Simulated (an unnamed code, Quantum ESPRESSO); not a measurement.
# ErP (Fm-3m): from the cell to the phonon bands, part 2 of 4

Aim: the phonon dispersion of ErP (Fm-3m), checked by a second program.

Quantum ESPRESSO 7.5; DFT PBEsol, scalar-relativistic, plane waves, PseudoDojo norm-conserving, 4f in core pseudopotentials.

So far. Step 2 (A first look): No gap opens on this mesh, so smearing is kept; the start stands at -4.2 GPa. Step 4 (Self-consistent run for the response): The cell stands at -0.25 GPa, close enough for stiff modes, while soft ones can move. The relaxed cell has a = 5.516 Å (conventional setting).

## Step 7: Linear response on the mesh

Linear response treats each wavevector in the unit cell, with no supercell; the 4×4×4 mesh fixes the range of the force constants to be had. The change of the potential is kept for the electron-phonon matrix elements.

Input file ph.in:

```
phonons
&inputph
   prefix = 'x'
   outdir = './tmp'
   fildyn = 'x.dyn'
   tr2_ph = 1.0d-18
   alpha_mix(1) = 0.4
   nmix_ph = 8
   ldisp = .true.
   nq1 = 4
   nq2 = 4
   nq3 = 4
   electron_phonon = 'interpolated'
   fildvscf = 'dvscf'
   el_ph_sigma = 0.005
   el_ph_nsigma = 10
/
```

Started as:

```sh
OMP_NUM_THREADS=1 mpirun -n 4 ph.x -nk 4 -in ph.in > ph.out
```

Numbers of over 12 decimals in the logs are rounded to 6 here.

The program printed:

```text
[banners, grids, parts of the stress and lines that vanish by symmetry left out]
[banner, memory and clock lines left out]
Program PHONON v.7.5

[...]
Exchange-correlation= PBESOL
                           (   1   4  10   8   0   0   0)
[...]
(   8 q-points):
[...]
kinetic-energy cut-off    =      44.0000  Ry
     charge density cut-off    =     176.0000  Ry
     convergence threshold     =      1.0E-18
[...]
Exchange-correlation= PBESOL
                           (   1   4  10   8   0   0   0)
[...]
q = (   0.0000000   0.0000000   0.0000000 )
     49 Sym.Ops. (with q -> -q+G )
     G cutoff =  484.3970  (  11191 G-vectors)     FFT grid: ( 32, 32, 32)
     number of k points=    72  Marzari-Vanderbilt smearing, width (Ry)=  0.0200
[...]
Mode symmetry, O_h (m-3m)  point group:
[...]
Representation #   1 modes #   1   2   3
[...]
End of self-consistent calculation
     Convergence has been achieved
     Representation #   2 modes #   4   5   6
[...]
End of self-consistent calculation
     Convergence has been achieved
[...]
q = (    0.000000000   0.000000000   0.000000000 )
[...]
freq (    1) =      -0.163310 [THz] =      -5.447430 [cm-1]
     freq (    2) =      -0.163310 [THz] =      -5.447430 [cm-1]
     freq (    3) =      -0.163310 [THz] =      -5.447430 [cm-1]
     freq (    4) =       7.472323 [THz] =     249.249880 [cm-1]
     freq (    5) =       7.472323 [THz] =     249.249880 [cm-1]
     freq (    6) =       7.472323 [THz] =     249.249880 [cm-1]
[...]
Mode symmetry, O_h (m-3m)  point group:
     freq (   1-   3) =         -5.4  [cm-1]   --> T_1u G_15  G_4- I
     freq (   4-   6) =        249.2  [cm-1]   --> T_1u G_15  G_4- I
[...]
lambda(    1)=  0.0000   gamma=    0.00 GHz
     lambda(    2)=  0.0000   gamma=    0.00 GHz
     lambda(    3)=  0.0000   gamma=    0.00 GHz
     lambda(    4)=  0.0618   gamma=    5.43 GHz
     lambda(    5)=  0.0684   gamma=    6.01 GHz
     lambda(    6)=  0.0630   gamma=    5.54 GHz
[...]
Mode symmetry, C_3v (3m)   point group:
[...]
Representation #   1 mode #   1
[...]
End of self-consistent calculation
     Convergence has been achieved
     Representation #   2 mode #   2
[...]
End of self-consistent calculation
     Convergence has been achieved
     Representation #   3 modes #   3   4
[...]
Convergence has been achieved
     Representation #   4 modes #   5   6
[...]
Convergence has been achieved
[...]
q = (   -0.250000000   0.250000000  -0.250000000 )
[...]
freq (    1) =       2.292851 [THz] =      76.481267 [cm-1]
     freq (    2) =       2.292851 [THz] =      76.481267 [cm-1]
     freq (    3) =       3.293530 [THz] =     109.860344 [cm-1]
     freq (    4) =       7.817910 [THz] =     260.777402 [cm-1]
     freq (    5) =       7.817910 [THz] =     260.777402 [cm-1]
     freq (    6) =       9.381246 [THz] =     312.924669 [cm-1]
[...]
Mode symmetry, C_3v (3m)   point group:
     freq (   1-   2) =         76.5  [cm-1]   --> E    L_3
     freq (   3-   3) =        109.9  [cm-1]   --> A_1  L_1
     freq (   4-   5) =        260.8  [cm-1]   --> E    L_3
     freq (   6-   6) =        312.9  [cm-1]   --> A_1  L_1
[...]
lambda(    1)=  0.0007   gamma=    0.01 GHz
     lambda(    2)=  0.0007   gamma=    0.01 GHz
     lambda(    3)=  0.0039   gamma=    0.07 GHz
     lambda(    4)=  0.0018   gamma=    0.17 GHz
     lambda(    5)=  0.0018   gamma=    0.17 GHz
     lambda(    6)=  0.0090   gamma=    1.24 GHz
[...]
Mode symmetry, D_3d (-3m)  point group:
[...]
Representation #   1 mode #   1
[...]
Convergence has been achieved
     Representation #   2 modes #   2   3
[...]
Convergence has been achieved
     Representation #   3 mode #   4
[...]
Convergence has been achieved
     Representation #   4 modes #   5   6
[...]
Convergence has been achieved
[...]
q = (    0.500000000  -0.500000000   0.500000000 )
[...]
freq (    1) =       3.195403 [THz] =     106.587163 [cm-1]
     freq (    2) =       3.195403 [THz] =     106.587163 [cm-1]
[...]
Mode symmetry, D_3d (-3m)  point group:
     freq (   1-   2) =        106.6  [cm-1]   --> E_u  L_3'
     freq (   3-   3) =        163.6  [cm-1]   --> A_2u L_2'
     freq (   4-   5) =        268.2  [cm-1]   --> E_g  L_3
     freq (   6-   6) =        321.4  [cm-1]   --> A_1g L_1
[...]
lambda(    1)=  0.0000   gamma=    0.00 GHz
     lambda(    2)=  0.0000   gamma=    0.00 GHz
[...]
Mode symmetry, C_4v (4mm)  point group:
[...]
Convergence has been achieved
[...]
Convergence has been achieved
[...]
Convergence has been achieved
[...]
Convergence has been achieved
[...]
q = (    0.000000000   0.500000000   0.000000000 )
[...]
Mode symmetry, C_4v (4mm)  point group:
     freq (   1-   2) =         63.1  [cm-1]   --> E    G_5 D_5
     freq (   3-   3) =        121.9  [cm-1]   --> A_1  G_1 D_1
     freq (   4-   5) =        261.3  [cm-1]   --> E    G_5 D_5
     freq (   6-   6) =        300.0  [cm-1]   --> A_1  G_1 D_1
[...]
Mode symmetry, C_s (m)     point group:
[...]
q = (    0.750000000  -0.250000000   0.750000000 )
[...]
Mode symmetry, C_s (m)     point group:
     freq (   1-   1) =        100.1  [cm-1]   --> A''
     freq (   2-   2) =        108.4  [cm-1]   --> A'
     freq (   3-   3) =        133.2  [cm-1]   --> A'
     freq (   4-   4) =        265.5  [cm-1]   --> A''
     freq (   5-   5) =        282.1  [cm-1]   --> A'
     freq (   6-   6) =        305.7  [cm-1]   --> A'
[...]
Mode symmetry, C_2v (mm2)  point group:
[...]
q = (    0.500000000   0.000000000   0.500000000 )
[...]
Mode symmetry, C_2v (mm2)  point group:
     freq (   1-   1) =         85.6  [cm-1]   --> B_2  D_4  S_4
     freq (   2-   2) =        106.7  [cm-1]   --> B_1  D_3  S_3
     freq (   3-   3) =        144.5  [cm-1]   --> A_1  D_1  S_1
     freq (   4-   4) =        271.4  [cm-1]   --> B_1  D_3  S_3
     freq (   5-   5) =        279.5  [cm-1]   --> B_2  D_4  S_4
     freq (   6-   6) =        311.4  [cm-1]   --> A_1  D_1  S_1
[...]
Mode symmetry, D_4h(4/mmm) point group:
[...]
Convergence has been achieved
[...]
Convergence has been achieved
[...]
Convergence has been achieved
[...]
Convergence has been achieved
[...]
q = (    0.000000000  -1.000000000   0.000000000 )
[...]
freq (    5) =       7.641307 [THz] =     254.886566 [cm-1]
     freq (    6) =       8.828916 [THz] =     294.500922 [cm-1]
[...]
Mode symmetry, D_4h(4/mmm) point group:
     freq (   1-   2) =         89.7  [cm-1]   --> E_u  X_5' M_5'
     freq (   3-   3) =        112.8  [cm-1]   --> A_2u X_4' M_4'
     freq (   4-   5) =        254.9  [cm-1]   --> E_u  X_5' M_5'
     freq (   6-   6) =        294.5  [cm-1]   --> A_2u X_4' M_4'
[...]
lambda(    5)=  0.4914   gamma=   45.12 GHz
     lambda(    6)=  0.0262   gamma=    3.21 GHz
[...]
Mode symmetry, D_2d (-42m) point group:
[...]
Representation #   1 mode #   1
[...]
Convergence has been achieved
     Representation #   2 mode #   2
[...]
Convergence has been achieved
     Representation #   3 modes #   3   4
[...]
End of self-consistent calculation
     Convergence has been achieved
     Representation #   4 modes #   5   6
[...]
End of self-consistent calculation
     Convergence has been achieved
[...]
q = (   -0.500000000  -1.000000000   0.000000000 )
[...]
freq (    1) =       3.082353 [THz] =     102.816223 [cm-1]
     freq (    2) =       3.082353 [THz] =     102.816223 [cm-1]
     freq (    3) =       3.919953 [THz] =     130.755544 [cm-1]
     freq (    4) =       8.556053 [THz] =     285.399202 [cm-1]
     freq (    5) =       8.556053 [THz] =     285.399202 [cm-1]
     freq (    6) =       8.814390 [THz] =     294.016408 [cm-1]
[...]
Mode symmetry, D_2d (-42m) point group:
     freq (   1-   2) =        102.8  [cm-1]   --> E    X_5  W_3
     freq (   3-   3) =        130.8  [cm-1]   --> B_2  X_3  W_2
     freq (   4-   5) =        285.4  [cm-1]   --> E    X_5  W_3
     freq (   6-   6) =        294.0  [cm-1]   --> A_1  X_1  W_1
[...]
lambda(    1)=  0.0137   gamma=    0.20 GHz
     lambda(    2)=  0.0142   gamma=    0.21 GHz
     lambda(    3)=  0.0012   gamma=    0.03 GHz
     lambda(    4)=  0.0167   gamma=    1.92 GHz
     lambda(    5)=  0.0167   gamma=    1.92 GHz
     lambda(    6)=  0.0094   gamma=    1.14 GHz
[...]
5  -1.000000000  -0.500000000   0.000000000
          6   0.000000000  -0.500000000  -1.000000000


[key lines of the parts left out:]
the Fermi energy is    10.2814 ev
```

This step gave:

| Property | Result |
| --- | --- |
| largest acoustic frequency at the zone centre before the sum rule | -5.45 cm⁻¹ |
| highest optical zone-centre mode (no LO-TO term) | 249.2 cm⁻¹ |
| lowest optical zone-centre mode | 249.2 cm⁻¹ |
| lowest mode on the q mesh (acoustic ones at the zone centre apart) | 63.11 cm⁻¹ |

Frequencies (cm⁻¹) at each irreducible wavevector; negative means imaginary. Frequencies by wavevector:

| q (fractions) | star | mode 1 | mode 2 | mode 3 | mode 4 | mode 5 | mode 6 |
| --- | --- | --- | --- | --- | --- | --- | --- |
| 0 0 0 | 1 | -5.45 | -5.45 | -5.45 | 249.2 | 249.2 | 249.2 |
| 0 0 0.25 | 8 | 76.48 | 76.48 | 109.9 | 260.8 | 260.8 | 312.9 |
| 0 0 -0.5 | 4 | 106.6 | 106.6 | 163.6 | 268.2 | 268.2 | 321.4 |
| 0 0.25 0.25 | 6 | 63.11 | 63.11 | 121.8 | 261.3 | 261.3 | 300 |
| 0 0.25 -0.5 | 24 | 100.1 | 108.4 | 133.2 | 265.5 | 282.1 | 305.7 |
| 0 0.25 -0.25 | 12 | 85.6 | 106.7 | 144.5 | 271.4 | 279.5 | 311.4 |
| 0 -0.5 -0.5 | 3 | 89.65 | 89.65 | 112.8 | 254.9 | 254.9 | 294.5 |
| 0.25 -0.5 -0.25 | 6 | 102.8 | 102.8 | 130.8 | 285.4 | 285.4 | 294 |

Couplings of single modes at a Gaussian broadening of 0.02 Ry, as ph.x prints them; it sets λ to zero for modes under 20 cm⁻¹. Mode couplings, the first 40 of 42 rows:

| q (fractions) | mode | frequency (cm⁻¹) | λ | linewidth γ (GHz) |
| --- | --- | --- | --- | --- |
| 0 0 0.25 | 1 | 76.48 | 7.00e-4 | 0.01 |
| 0 0 0.25 | 2 | 76.48 | 7.00e-4 | 0.01 |
| 0 0 0.25 | 3 | 109.9 | 0.0039 | 0.07 |
| 0 0 0.25 | 4 | 260.8 | 0.0018 | 0.17 |
| 0 0 0.25 | 5 | 260.8 | 0.0018 | 0.17 |
| 0 0 0.25 | 6 | 312.9 | 0.009 | 1.24 |
| 0 0 -0.5 | 1 | 106.6 | 0 | 0 |
| 0 0 -0.5 | 2 | 106.6 | 0 | 0 |
| 0 0 -0.5 | 3 | 163.6 | 0 | 0 |
| 0 0 -0.5 | 4 | 268.2 | 0 | 0 |
| 0 0 -0.5 | 5 | 268.2 | 0 | 0 |
| 0 0 -0.5 | 6 | 321.4 | 0 | 0 |
| 0 0.25 0.25 | 1 | 63.11 | 0.0103 | 0.06 |
| 0 0.25 0.25 | 2 | 63.11 | 0.0126 | 0.07 |
| 0 0.25 0.25 | 3 | 121.8 | 0.0482 | 1.01 |
| 0 0.25 0.25 | 4 | 261.3 | 0.1451 | 14 |
| 0 0.25 0.25 | 5 | 261.3 | 0.1494 | 14.42 |
| 0 0.25 0.25 | 6 | 300 | 0.0406 | 5.16 |
| 0 0.25 -0.5 | 1 | 100.1 | 0.0012 | 0.02 |
| 0 0.25 -0.5 | 2 | 108.4 | 5.00e-4 | 0.01 |
| 0 0.25 -0.5 | 3 | 133.2 | 5.00e-4 | 0.01 |
| 0 0.25 -0.5 | 4 | 265.5 | 0.0088 | 0.88 |
| 0 0.25 -0.5 | 5 | 282.1 | 0.0011 | 0.13 |
| 0 0.25 -0.5 | 6 | 305.7 | 9.00e-4 | 0.11 |
| 0 0.25 -0.25 | 1 | 85.6 | 1.00e-4 | 0 |
| 0 0.25 -0.25 | 2 | 106.7 | 0 | 0 |
| 0 0.25 -0.25 | 3 | 144.5 | 0.0012 | 0.03 |
| 0 0.25 -0.25 | 4 | 271.4 | 8.00e-4 | 0.09 |
| 0 0.25 -0.25 | 5 | 279.5 | 0 | 0 |
| 0 0.25 -0.25 | 6 | 311.4 | 6.00e-4 | 0.08 |
| 0 -0.5 -0.5 | 1 | 89.65 | 0.0481 | 0.55 |
| 0 -0.5 -0.5 | 2 | 89.65 | 0.0472 | 0.54 |
| 0 -0.5 -0.5 | 3 | 112.8 | 0.0301 | 0.54 |
| 0 -0.5 -0.5 | 4 | 254.9 | 0.4944 | 45.4 |
| 0 -0.5 -0.5 | 5 | 254.9 | 0.4914 | 45.12 |
| 0 -0.5 -0.5 | 6 | 294.5 | 0.0262 | 3.21 |
| 0.25 -0.5 -0.25 | 1 | 102.8 | 0.0137 | 0.2 |
| 0.25 -0.5 -0.25 | 2 | 102.8 | 0.0142 | 0.21 |
| 0.25 -0.5 -0.25 | 3 | 130.8 | 0.0012 | 0.03 |
| 0.25 -0.5 -0.25 | 4 | 285.4 | 0.0167 | 1.92 |

Optical modes; normalised displacements of the dynamical-matrix file. The modes at Γ (shares of kinetic energy by element, %):

| mode | frequency (cm⁻¹) | symmetry | Er % | P % |
| --- | --- | --- | --- | --- |
| 1 | 249.2 | T1u | 16 | 84 |
| 2 | 249.2 | T1u | 16 | 84 |
| 3 | 249.2 | T1u | 16 | 84 |

Displacements in mode 2 (249.2 cm⁻¹), the largest set to 1:
```
Er1  0.19 -0.09 -0.10
P2  -1.00  0.49  0.52
```

The acoustic modes at Γ come out as far as 5.5 cm⁻¹ from zero, where they should vanish, a small numerical error.

## Step 8: Fourier transform to real space

The dynamical matrices of the mesh are Fourier-transformed to force constants in real space.

Input file q2r.in:

```
&input
   fildyn = 'x.dyn'
   zasr = 'crystal'
   flfrc = 'x.fc'
   la2F = .true.
/
```

Started as:

```sh
q2r.x < q2r.in > q2r.out
```

The program printed:

```text
[banners, grids, parts of the stress and lines that vanish by symmetry left out]
[banner, memory and clock lines left out]
Program Q2R v.7.5

  reading grid info from file x.dyn0

  reading force constants from file x.dyn1
  Dielectric Tensor not found
  nqs=            1
 q=   0.00000000  0.00000000  0.00000000
  reading force constants from file x.dyn2
  nqs=            8
 q=  -0.25000000  0.25000000 -0.25000000
[...]
reading force constants from file x.dyn7
  nqs=            3
[...]
reading force constants from file x.dyn8
  nqs=            6
[...]
q=  -1.00000000 -0.50000000  0.00000000
 q=   0.00000000 -0.50000000 -1.00000000

      q-space grid ok, #points =   64

      fft-check success (sum of imaginary terms < 10^-12)

   Preparing gamma for a2F

 Broadening =      0.005
      q-space grid ok, #points =   64

      fft-check success (sum of imaginary terms < 10^-12)

 Broadening =      0.010
[...]
Broadening =      0.045
      q-space grid ok, #points =   64

      fft-check success (sum of imaginary terms < 10^-12)

 Broadening =      0.050
      q-space grid ok, #points =   64

      fft-check success (sum of imaginary terms < 10^-12)
```

## Step 9: Dispersion

From the force constants any wavevector is cheap; points of the mesh come back as solved, but for the sum rule and, in polar crystals, the LO-TO term at Γ; the rest is interpolation.

Input file matdyn.in:

```
&input
   asr = 'crystal'
   flfrc = 'x.fc'
   flfrq = 'x.freq'
   flvec = 'x.modes'
   q_in_band_form = .true.
   q_in_cryst_coord = .true.
/
8
  0.0000000   0.0000000   0.0000000  12  ! GAMMA
 -0.0000000   0.5000000   0.5000000  12  ! X
 -0.0000000   0.6250000   0.3750000   1  ! U
 -0.3750000   0.3750000  -0.0000000  12  ! K
  0.0000000   0.0000000   0.0000000  12  ! GAMMA
 -0.0000000   0.5000000  -0.0000000  12  ! L
 -0.2500000   0.5000000   0.2500000  12  ! W
 -0.0000000   0.5000000   0.5000000   1  ! X
```

Started as:

```sh
matdyn.x -in matdyn.in > matdyn.out
```

The program printed:

```text
[banner, memory and clock lines left out]
Program MATDYN v.7.5

 mass for atomic type   1 not given; uses mass from file x.fc
 mass for atomic type   2 not given; uses mass from file x.fc
 Norm of the difference between old and new effective charges:    0.000000

 Norm of the difference between old and new force-constants:   4.8177e-05

     Message from routine matdyn:
     Z* not found in file x.fc, TO-LO splitting at q=0 will be absent!
     Message from routine matdyn:
     Z* not found in file x.fc, TO-LO splitting at q=0 will be absent!

Note: The following floating-point exceptions are signalling: IEEE_UNDERFLOW_FLAG
```

Numbers from this step:

| Quantity | Value |
| --- | --- |
| lowest frequency on the path | 0 cm⁻¹ |
| mean frequency | 194.1 cm⁻¹ |
| Debye temperature (second moment) | 398 K |
| logarithmic mean frequency | 170.1 cm⁻¹ |

Matdyn.x, sum rule crystal. Phonon branches along the path, in cm⁻¹:

| point | branch 1 | branch 2 | branch 3 | branch 4 | branch 5 | branch 6 |
| --- | --- | --- | --- | --- | --- | --- |
| Γ | 0 | 0 | 0 | 249 | 249 | 249 |
| halfway | 63 | 63 | 122 | 261 | 261 | 300 |
| X | 90 | 90 | 113 | 255 | 255 | 294 |
| halfway | 95 | 101 | 112 | 258 | 271 | 293 |
| U | 105 | 107 | 124 | 266 | 290 | 297 |
| jump to K | 105 | 107 | 124 | 266 | 290 | 297 |
| halfway | 71 | 93 | 126 | 266 | 272 | 310 |
| Γ | 0 | 0 | 0 | 249 | 249 | 249 |
| halfway | 76 | 76 | 110 | 261 | 261 | 313 |
| L | 107 | 107 | 164 | 268 | 268 | 321 |
| halfway | 107 | 108 | 145 | 272 | 279 | 313 |
| W | 103 | 103 | 131 | 285 | 285 | 294 |
| halfway | 94 | 110 | 112 | 269 | 275 | 292 |
| X | 90 | 90 | 113 | 255 | 255 | 294 |

The phonon branches as a text plot (rows in cm⁻¹):

```
    318 |                     **            ***********
    304 |      ***        ****  **         *           ***
    291 |    **   ***********     *       *              ********
    277 |   *           *   *****  *     *          ****** ***
    264 |  * ******   ******   ******   *  **********         **
    250 |****      ****            ********                     *
    237 |
    223 |
    210 |
    196 |
    183 |
    169 |                                        **
    156 |                                       *  ***
    142 |                   ****              **      **
    129 |      ****       **    *            *          *****
    115 |     *    ***********   *          *         *      ****
    101 |    *         ****** **           *   *****************
     88 |         ******     ** ***          **               ***
     74 |   *   **             ** **      * *
     61 |  *  **                 * *     ***
     47 |    *                    ***   **
     34 | ***                       *   *
     20 | *                          **
      7 |*                             *
         Γ           X  U|K            Γ         L        W     X
```

Lowest modes at the softest wavevector of the mesh; phase exp(i q.(R + tau)). The modes at q = (0.250, 0.000, 0.250) (shares of kinetic energy by element, %):

| mode | frequency (cm⁻¹) | Er % | P % |
| --- | --- | --- | --- |
| 1 | 63.1 | 89 | 11 |
| 2 | 63.1 | 89 | 11 |
| 3 | 121.9 | 98 | 2 |
| 4 | 261.3 | 11 | 89 |
| 5 | 261.3 | 11 | 89 |
| 6 | 300.0 | 2 | 98 |

Displacements in mode 1 (63.1 cm⁻¹), the largest set to 1, in the home cell (x, y, z of the real part, then of the imaginary part):
```
Er1  0.00  1.00  0.91  0.00  0.01 -0.01
P2   0.00 -0.01  0.01  0.00  0.83  0.76
```

Displacements in mode 6 (300.0 cm⁻¹), the largest set to 1, in the home cell (x, y, z of the real part, then of the imaginary part):
```
Er1 0.00 0.00 0.00 0.06 0.00 0.00
P2  1.00 0.00 0.00 0.00 0.00 0.00
```

Force constants by pair (phonopy on the run's constants); pairs near half the supercell's span include their periodic images. Pair force constants, by row:

| atom | neighbour | distance (Å) | third of the trace (eV/Å²) | along the pair's line (eV/Å²) |
| --- | --- | --- | --- | --- |
| Er1 | itself | 0 | 9.123 | – |
| Er1 | P | 2.758 | -1.137 | -2.489 |
| Er1 | Er | 3.9 | -0.1606 | -1.001 |
| Er1 | P | 4.777 | -0.0553 | -0.0223 |
| Er1 | Er | 5.516 | -0.1929 | -0.5455 |
| Er1 | P | 6.167 | 0.0543 | 0.1834 |
| Er1 | Er | 6.756 | 0.0149 | 0.0221 |
| P2 | itself | 0 | 8.778 | – |
| P2 | Er | 2.758 | -1.137 | -2.489 |
| P2 | P | 3.9 | -0.1107 | -0.5433 |
| P2 | Er | 4.777 | -0.0553 | -0.0223 |
| P2 | P | 5.516 | -0.1681 | -0.4643 |
| P2 | Er | 6.167 | 0.0543 | 0.1834 |
| P2 | P | 6.756 | 0.0076 | -1.00e-4 |

Harmonic mean-square displacement, third of the trace. Mean-square displacements:

| T (K) | Er1 U_eq (Å²) | P2 U_eq (Å²) |
| --- | --- | --- |
| 0 | 9.80e-4 | 0.00214 |
| 100 | 0.00174 | 0.00256 |
| 300 | 0.00461 | 0.00495 |
| 600 | 0.00911 | 0.00926 |

Mode patterns, pair constants, displacements and means over the zone were worked out by phonopy from the force constants of q2r.x.

All branches are real along the path.

[end of part 2 of 4]

[Host names and launcher messages were left out of these logs when they were recorded.]

[Logs are printed without paths, hosts, clocks, repeated set-up lines and the standing remarks that a program may print on its own settings, such as how far it seeks lower states.]

[Hosts, paths, dates, database ids (printed as entryN), source tags and the programs' standing remarks are cut or masked in the printed files.]
